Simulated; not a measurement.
# Al_Ca (−1) in a 54-atom cell of CaO (Fm-3m), part 2 of 2

How does the lattice of CaO (Fm-3m) respond to Al_Ca at charge −1, and which states lie at the filling edge? The model is a cell of 54 host atoms with 1 Ca taken out and 1 Al put in.

Plane-wave PAW DFT, r2SCAN; relaxation and single points of a defect supercell at fixed charge in a uniform background.

So far: The starting structure; Relaxation, r2SCAN.

## (3) Single point

Level of this step: plane-wave PAW DFT, r2SCAN; single point of a charged defect supercell on the structure relaxed with r2SCAN; PAW set soft_1.

Defect states can disperse in a cell of this size, so the energy is taken again at a 2×2×2 shifted mesh, on the relaxed structure. This run also reports how far each state near the gap is spread, and the spin density at the nuclei.

The sampling is now a 2×2×2 shifted mesh.

qm1_M2.point/input.yaml reads:

```yaml
crystal:
  checkpoint: "../qm1_M2.relax.run"
  host: checkpoint
total_charge: -1
basis:
  ecutwfc: 500
  xc_grid: 2
hamiltonian:
  xc: r2scan
  pseudopotentials: { kind: paw, paw: { folder: soft_1 } }
kpoints:
  mp_grid: { grid: [2, 2, 2], shift: [0.5, 0.5, 0.5] }
magnetization:
  spin_polarized: true
  initial_magnetization: 2
  spin_locking: { lock_magnetization: hard }
scf:
  occupations: { method: fermi_dirac, width: 0.01 }
  max_iter: 80
output:
  forces: true
  eigenvalues: true
  charged_corrections:
    epsilon: 3.85
    static_epsilon: 16.67
    defect_position: [0.666667, 0.666667, 0.333333]
  eigenstates: { localisation: true }
  populations: true
  efg: {}
checkpoint:
  read: "../qm1_M2.relax.run"
  write: "../qm1_M2.point.run"
  compress: false
  write_wavefunctions: false
  write_every: 100000
```

On the command line:

```
$ dft run input.yaml --threads 4 --pin off --max-ram 7536MiB --backend cpu --events-out ev --progress --plain --runs-dir out
```

Numbers of over 12 decimals in the logs are rounded to 6 here.

Log:

```text
[...]
crystal.checkpoint: the structure is that of <dir>, a `relax` run, at its step 13: its result, under r2scan at a charge of -1 e; 54 atoms read, 0 with a starting moment; crystal.structure_sha256 for this input is
[...]
Crystal: 54 atoms, lattice volume = 744.345 Å³
Basis set: ecut = 500 eV, 18883 PW (Γ), exchange–correlation on 150×150×150 points (8 copies of the dense FFT grid, shifted against one another)
Bands: 268, of which v1, the nominal top of the filled ones, is band 213 counted from 1 (212 counted from 0)
Symmetry: 1 space group operations
[...]
k-points: 4 of 8 (time reversal used)
[...]
Stability of the state it starts from, as read at its close in the collinear treatment: not read, because the mixer in use, unlike msr1, does not test its closes by its own steps (another_mixer); its run was given moments
Starting moments: Σ|m| = 2 μB on 54 of 54 sites; this step starts from the density that it was given
[...]
SCF iter  10: F=-63343.750699 eV  HF=-63343.750699 eV  |F-HF|=2.28e-9  |Δ(HF+E_count)|=   1.19e-8  Δρ=7.85e-7 (↑7.50e-7 ↓7.85e-7)  dr2=8.20e-9  dr2_τ=3.18e-10  dr2_m=1.24e-10  M=2.000 μB ∫|m|=2.110 μB  ethr=8.84e-12  ⟨swp⟩=3.0  Hψ=4454  notcnv=0
SCF 1 converged in 10 iterations: F = -63343.750699 eV  dr2 = 8.20e-9
[...]
this state was not tested for a lower state beside it, because the mixer in use, unlike msr1, does not test its closes by its own steps (another_mixer; see scf.mixing.algorithm and scf.lower_state_search)
SCF converged after 10 iterations
Magnetization: 2.0000 μB (214.0000 up, 212.0000 down)
Absolute magnetization: 2.1132 μB (∫|ρ↑−ρ↓|, with the PAW one-centre terms)
[...]
Per-site moments (μB) at R_I (Å): [(0.014387, 0.917462), (0.000101515, 0.956317), (0.016084, 0.983486), [... 51 left out ...]
Free energy (F): -63343.750699 eV
[...]
Internal energy: -63343.747941 eV  (E = F + TS)
E sigma→0 (E₀):  -63343.749320 eV
Entropy (-TS):   -0.002758 eV (-0.051 meV/atom)
Fermi energy:    11.894908 (↑ 11.986973, ↓ 9.520746) eV
[...]
--- Forces (eV/Å), atoms counted from 1 ---
  atom   1  Ca     0.00438858     0.06795198    -0.05440034
  atom   2  O     -0.00235085    -0.03590477     0.02097188
  [... 6 atoms left out ...]
  atom   9  Ca     0.00042037     0.02777486    -0.00989960
  [... 3 atoms left out ...]
  atom  13  Ca     0.00734885    -0.01668408     0.03002940
  [... 1 atom left out ...]
  atom  15  Ca    -0.00697595    -0.01073235    -0.02522143
  [... 12 atoms left out ...]
  atom  28  O      0.01477984    -0.04079563    -0.02916658
  [... 3 atoms left out ...]
  atom  32  O      0.01205347    -0.03577543    -0.04527153
  [... 1 atom left out ...]
  atom  34  O      0.04913182     0.02099050     0.02639243
  [... 9 atoms left out ...]
  atom  44  O     -0.02803564    -0.01728021    -0.00422282
  [... 1 atom left out ...]
  atom  46  O      0.02204522     0.00253275    -0.02608261
  [... 3 atoms left out ...]
  atom  50  O      0.01304190    -0.01544703     0.00046827
  atom  51  Al    -0.06145014     0.05772720     0.05256104
  [... 3 atoms left out ...]
  max |Σ_I F_I| component: 1.51e-2 eV/Å
--- PAW observables at the nuclei: V_zz in 10²¹ V/m², potentials from the cell's mean, atoms counted from 1 ---
  [... 16 lines on atoms farther from the defect left out ...]
  atom   9  Ca V_zz =    +1.330372   η = 0.3271   by run symmetry: allowed
            electrostatic potential = -2216.618757 V   contact ρ = 41613.910548 e/Å³   contact ρ_s (e/Å³): all electrons +0.024823, valence +0.042833
  [... 6 lines on atoms farther from the defect left out ...]
  atom  13  Ca V_zz =    +1.329377   η = 0.3107   by run symmetry: allowed
[...]
atom  15  Ca V_zz =    +1.408811   η = 0.1721   by run symmetry: allowed
[...]
atom  28  O  V_zz =    +3.244316   η = 0.0360   by run symmetry: allowed
[...]
atom  32  O  V_zz =    +3.243902   η = 0.0331   by run symmetry: allowed
[...]
atom  34  O  V_zz =    +3.278312   η = 0.0301   by run symmetry: allowed
[...]
atom  44  O  V_zz =    -0.791651   η = 0.3088   by run symmetry: allowed
[...]
atom  46  O  V_zz =    -0.863807   η = 0.2526   by run symmetry: allowed
[...]
atom  50  O  V_zz =    -0.865782   η = 0.2467   by run symmetry: allowed
[...]
atom  51  Al V_zz =    -1.038942   η = 0.0770   by run symmetry: allowed
[...]
--- Charged-cell corrections in eV (Makov–Payne, q = -1.000 e, ε = 3.850 of the electrons, 16.670 with the ions) ---
[...]
E_corr1          = +0.595995  (monopole, q²α_M/2εL)
  F Makov-Payne    = n/a  (the rows are of the electrons' constant alone; dft place-levels tells what screens the charge)
[...]
--- Band table (eV; the first three rows and the last of 8) ---
[...]
[... further k-points left out ...]
--- Löwdin populations: 54 sites ---
  site symbol       q [e]    m [muB]
     0     Ca      8.3323     0.0025
     1      O      7.3668    -0.0004
  [... 6 atoms left out ...]
     8     Ca      8.3367     0.0075
  [... 3 atoms left out ...]
    12     Ca      8.3368     0.0076
  [... 1 atom left out ...]
    14     Ca      8.3371     0.0077
  [... 12 atoms left out ...]
    27      O      7.1773     0.0300
  [... 3 atoms left out ...]
    31      O      7.1774     0.0300
  [... 1 atom left out ...]
    33      O      7.1792     0.0303
  [... 9 atoms left out ...]
    43      O      7.3311     0.0488
  [... 1 atom left out ...]
    45      O      7.3310     0.0491
  [... 3 atoms left out ...]
    49      O      7.3311     0.0490
    50     Al      2.4220     0.6167
  [... 3 atoms left out ...]
  spilling = 0.020351 (of n_electrons = 426.000000)
```

Wall time 4.1 min (4 threads of Arm Neoverse V1, shared host); peak memory 5.3 GiB.

The column dr2 measures how far the density is from self-consistency, as an energy; F and HF (Harris–Foulkes) agree once it is small.

Under r2SCAN at a 2×2×2 shifted mesh the largest force component on this structure is 0.08 eV/Å.

States next to the filling edge at the first k-point, on the run's own zero (eigenstates.tsv). The participation number counts the atoms that a state is spread over, of 54; bands count from 0.

| spin | band | energy (eV) | occupation | participation | largest share on | share |
| --- | --- | --- | --- | --- | --- | --- |
| down | 206 | 6.953 | 1.00 | 21.4 | O44 | 0.11 |
| down | 207 | 6.962 | 1.00 | 14.4 | O50 | 0.16 |
| down | 208 | 7.032 | 1.00 | 16.2 | O50 | 0.14 |
| down | 209 | 7.080 | 1.00 | 17.6 | O44 | 0.15 |
| down | 210 | 7.205 | 1.00 | 13.3 | O44 | 0.22 |
| down | 211 | 7.234 | 1.00 | 10.5 | O46 | 0.20 |
| down | 212 | 12.032 | 0.00 | 44.4 | Ca5 | 0.03 |
| down | 213 | 12.056 | 0.00 | 43.7 | Ca21 | 0.03 |
| down | 214 | 12.063 | 0.00 | 44.1 | Ca43 | 0.03 |
| down | 215 | 12.324 | 0.00 | 13.1 | Al51 | 0.24 |
| down | 216 | 12.476 | 0.00 | 40.8 | Ca23 | 0.05 |
| up | 208 | 6.967 | 1.00 | 14.0 | O50 | 0.16 |
| up | 209 | 7.020 | 1.00 | 21.4 | O44 | 0.13 |
| up | 210 | 7.161 | 1.00 | 24.1 | O44 | 0.10 |
| up | 211 | 7.176 | 1.00 | 21.0 | O46 | 0.11 |
| up | 212 | 10.764 | 1.00 | 4.8 | Al51 | 0.42 |
| up | 213 | 11.973 | 0.81 | 44.2 | Ca5 | 0.04 |
| up | 214 | 12.006 | 0.13 | 43.6 | Ca25 | 0.03 |
| up | 215 | 12.014 | 0.06 | 44.1 | Ca43 | 0.03 |
| up | 216 | 12.415 | 0.00 | 40.7 | Ca23 | 0.05 |
| up | 217 | 12.484 | 0.00 | 41.3 | Ca29 | 0.05 |
| up | 218 | 12.486 | 0.00 | 41.4 | Ca19 | 0.05 |

Valence electrons by atom (Löwdin), nearest atoms first, with the excess over far atoms of the same element, which can also hold differences between inequivalent host sites (the log counts sites from 0):

| atom | distance from the centre (Å) | electrons | excess |
| --- | --- | --- | --- |
| Al51 | 0.54 | 2.422 | - |
| O28 | 2.15 | 7.177 | -0.190 |
| O32 | 2.15 | 7.177 | -0.190 |
| O34 | 2.16 | 7.179 | -0.188 |
| O44 | 2.62 | 7.331 | -0.036 |
| O46 | 2.63 | 7.331 | -0.036 |
| O50 | 2.63 | 7.331 | -0.036 |
| Ca9 | 3.28 | 8.337 | 0.001 |

The largest moments in the atoms' spheres: Al51 0.10, O46 0.06, O50 0.06, O44 0.06, O34 0.03, O28 0.03 μB.

Isotropic hyperfine couplings from the contact spin densities (Fermi contact term with core polarisation, no dipolar part), the largest:

| atom | isotope | distance from the centre (Å) | contact spin density (e/Å³) | A (MHz) |
| --- | --- | --- | --- | --- |
| Al51 | 27Al | 0.54 | 8.29 | 716.1 |
| O34 | 17O | 2.16 | 0.741 | -33.3 |
| O46 | 17O | 2.63 | 0.738 | -33.1 |
| O44 | 17O | 2.62 | 0.737 | -33.1 |
| O50 | 17O | 2.63 | 0.736 | -33.1 |
| O32 | 17O | 2.15 | 0.732 | -32.9 |
| O28 | 17O | 2.15 | 0.732 | -32.9 |
| Ca7 | 43Ca | 4.85 | 0.106 | -2.4 |
| Ca11 | 43Ca | 4.85 | 0.105 | -2.4 |
| Ca1 | 43Ca | 4.85 | 0.105 | -2.3 |

From the caveats of place-levels on the r2SCAN run of this state at a 2×2×2 shifted mesh, each cut to its opening words:

- charge −1 (2 μB): it parts from the run at its places by a charge that spreads by about 3.3 Å along one vector (1.4 Å or more is wide), by its potential at epsilon 3.85, taken [...]
- charge −1 (2 μB): its alignment with the host at atomic sites is doubtful: the cell is too small to show whether the defect's potential has decayed: take a larger one
- charge −1 (2 μB): the far atoms show a dipole or second moment of the defect's charge, for which the correction takes or leaves out 0.153 eV: further moments aren't read, and [...]
- charge −1 (2 μB): its moments are held at its close (magnetization.spin_locking), by a field of 0.085 eV a Bohr magneton, and its energy and levels are of the state that this [...]
- charge −1 (2 μB): flagged: stability check not made

## (4) Summary of results

```
charge                                                                 : −1
total moment                                                           : 2.00 μB, locked in the input
energy over the lowest state of this charge, uncorrected               : 0.13 eV
energy gained in the first finished relaxation of this state as set up : 1.55 eV, from the randomly displaced start
largest displacement from the ideal sites                              : 0.53 Å
neighbours of Al51                                                     : O 1.87, O 1.87, O 1.87, O 2.96, O 2.97, O 2.97 Å
move of Al51 off its site                                              : 0.53 Å
states at the filling edge                                             : filled in part
```

**Reading.** At charge −1 the cell relaxes by 1.55 eV from its start (a figure that depends in part on that start) in its first finished relaxation; after the last one (r2SCAN) atoms stand up to 0.53 Å from the ideal sites. place-levels (r2SCAN) holds charge −1 at 0 μB (lowest) and 2 μB (0.07 eV over the lowest), and puts (0/−1) at 4.58 eV above the valence top, with a gap of 4.20 eV. Another run of this charge, with another spin or start, lies 0.13 eV lower under r2SCAN at a 2×2×2 shifted mesh, a margin that sampling or further relaxation can turn. The energy fell by 1.549 eV from the randomly displaced start; against the sites as typed, Al51 ends farthest off, by 0.53 Å, once the mean shift is taken out. Under r2SCAN at a 2×2×2 shifted mesh, some levels at the filling edge are filled in part, under a smearing of 0.01 eV. Under r2SCAN the spin or a carrier reads as spread out; as far as it is, those hyperfine couplings shrink as the cell grows and aren't those of a centre alone. Keep in mind: r2SCAN makes the gap too small and tends to spread out bound carriers.

[Logs are printed without paths, hosts, clocks, repeated set-up lines and the standing remarks that a program may print on its own settings, such as how far it seeks lower states.]

[Hosts, paths, dates, database ids (printed as entryN), source tags and the programs' standing remarks are cut or masked in the printed files.]

[A defect's name tells the site on which it was built; relaxed atoms can leave that site.]

[For some hosts the program warned that the k-mesh of the response run may be too coarse for force constants and the static dielectric constant; such warnings are not shown here.]
